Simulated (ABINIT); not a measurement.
Planning a run of ABINIT 10.8.3 on Li3OBr (Pm-3m). The input:

```
acell 3*1.0 Angstrom
rprim 
  3.948643000000 0.000000000000 0.000000000000
  0.000000000000 3.948643000000 0.000000000000
  0.000000000000 0.000000000000 3.948643000000
ntypat 3
znucl 3 35 8
natom 5
typat 1 1 1 2 3
xred 
  0.500000000000 0.000000000000 0.000000000000
  0.000000000000 0.000000000000 0.500000000000
  0.000000000000 0.500000000000 0.000000000000
  0.500000000000 0.500000000000 0.500000000000
  0.000000000000 0.000000000000 0.000000000000
pp_dirpath "pseudos"
pseudos "Li.upf, Br.upf, O.upf"
ecut 36
iscf -2
irdden 1
kptopt 0
nkpt 50
kpt 
  0.00000000 0.00000000 0.00000000
  0.00000000 0.06250000 0.00000000
  0.00000000 0.12500000 0.00000000
  0.00000000 0.18750000 0.00000000
  0.00000000 0.25000000 0.00000000
  0.00000000 0.31250000 0.00000000
  0.00000000 0.37500000 0.00000000
  0.00000000 0.43750000 0.00000000
  0.00000000 0.50000000 0.00000000
  0.06250000 0.50000000 0.00000000
  0.12500000 0.50000000 0.00000000
  0.18750000 0.50000000 0.00000000
  0.25000000 0.50000000 0.00000000
  0.31250000 0.50000000 0.00000000
  0.37500000 0.50000000 0.00000000
  0.43750000 0.50000000 0.00000000
  0.50000000 0.50000000 0.00000000
  0.43750000 0.43750000 0.00000000
  0.37500000 0.37500000 0.00000000
  0.31250000 0.31250000 0.00000000
  0.25000000 0.25000000 0.00000000
  0.18750000 0.18750000 0.00000000
  0.12500000 0.12500000 0.00000000
  0.06250000 0.06250000 0.00000000
  0.00000000 0.00000000 0.00000000
  0.06250000 0.06250000 0.06250000
  0.12500000 0.12500000 0.12500000
  0.18750000 0.18750000 0.18750000
  0.25000000 0.25000000 0.25000000
  0.31250000 0.31250000 0.31250000
  0.37500000 0.37500000 0.37500000
  0.43750000 0.43750000 0.43750000
  0.50000000 0.50000000 0.50000000
  0.43750000 0.50000000 0.43750000
  0.37500000 0.50000000 0.37500000
  0.31250000 0.50000000 0.31250000
  0.25000000 0.50000000 0.25000000
  0.18750000 0.50000000 0.18750000
  0.12500000 0.50000000 0.12500000
  0.06250000 0.50000000 0.06250000
  0.00000000 0.50000000 0.00000000
  0.50000000 0.50000000 0.50000000
  0.50000000 0.50000000 0.43750000
  0.50000000 0.50000000 0.37500000
  0.50000000 0.50000000 0.31250000
  0.50000000 0.50000000 0.25000000
  0.50000000 0.50000000 0.18750000
  0.50000000 0.50000000 0.12500000
  0.50000000 0.50000000 0.06250000
  0.50000000 0.50000000 0.00000000
istwfk *1
nband 18
nbdbuf 2
tolwfr 1e-08
nstep 40
prtwf 0
prtvol 0
indata_prefix "in"
outdata_prefix "out"
tmpdata_prefix "tmp"
```

```sh
OMP_NUM_THREADS=1 mpirun -n 4 abinit run.abi > log
```

**Question.** How long will it take on 4 MPI ranks of Intel Xeon Platinum 8488C (Sapphire Rapids), shared host, and how much memory?

It took 16 s; on shared hardware allow 7.9 s to 31 s. Peak host memory was 0.36 GiB.

[Paths, hosts, dates, memory and timing lines, banners, echoed tables and standing remarks are left out of the program output.]

[Logs are printed without paths, hosts, clocks, repeated set-up lines and the standing remarks that a program may print on its own settings, such as how far it seeks lower states.]

[Runs of the session that timed out or met a known fault of the program may be left out.]

[Hosts, paths, dates, database ids (printed as entryN), source tags and the programs' standing remarks are cut or masked in the printed files.]

[G0W0 gaps are taken among the corrected bands and points alone; a level outside them can change the order at an edge.]

[Where the unnamed code stands beside ABINIT at settings called matched, ABINIT's density can come from a denser mesh and the files from another edition; pairs whose starting gaps differed by over 0.03 eV were left out, so agreement reads better than it is.]
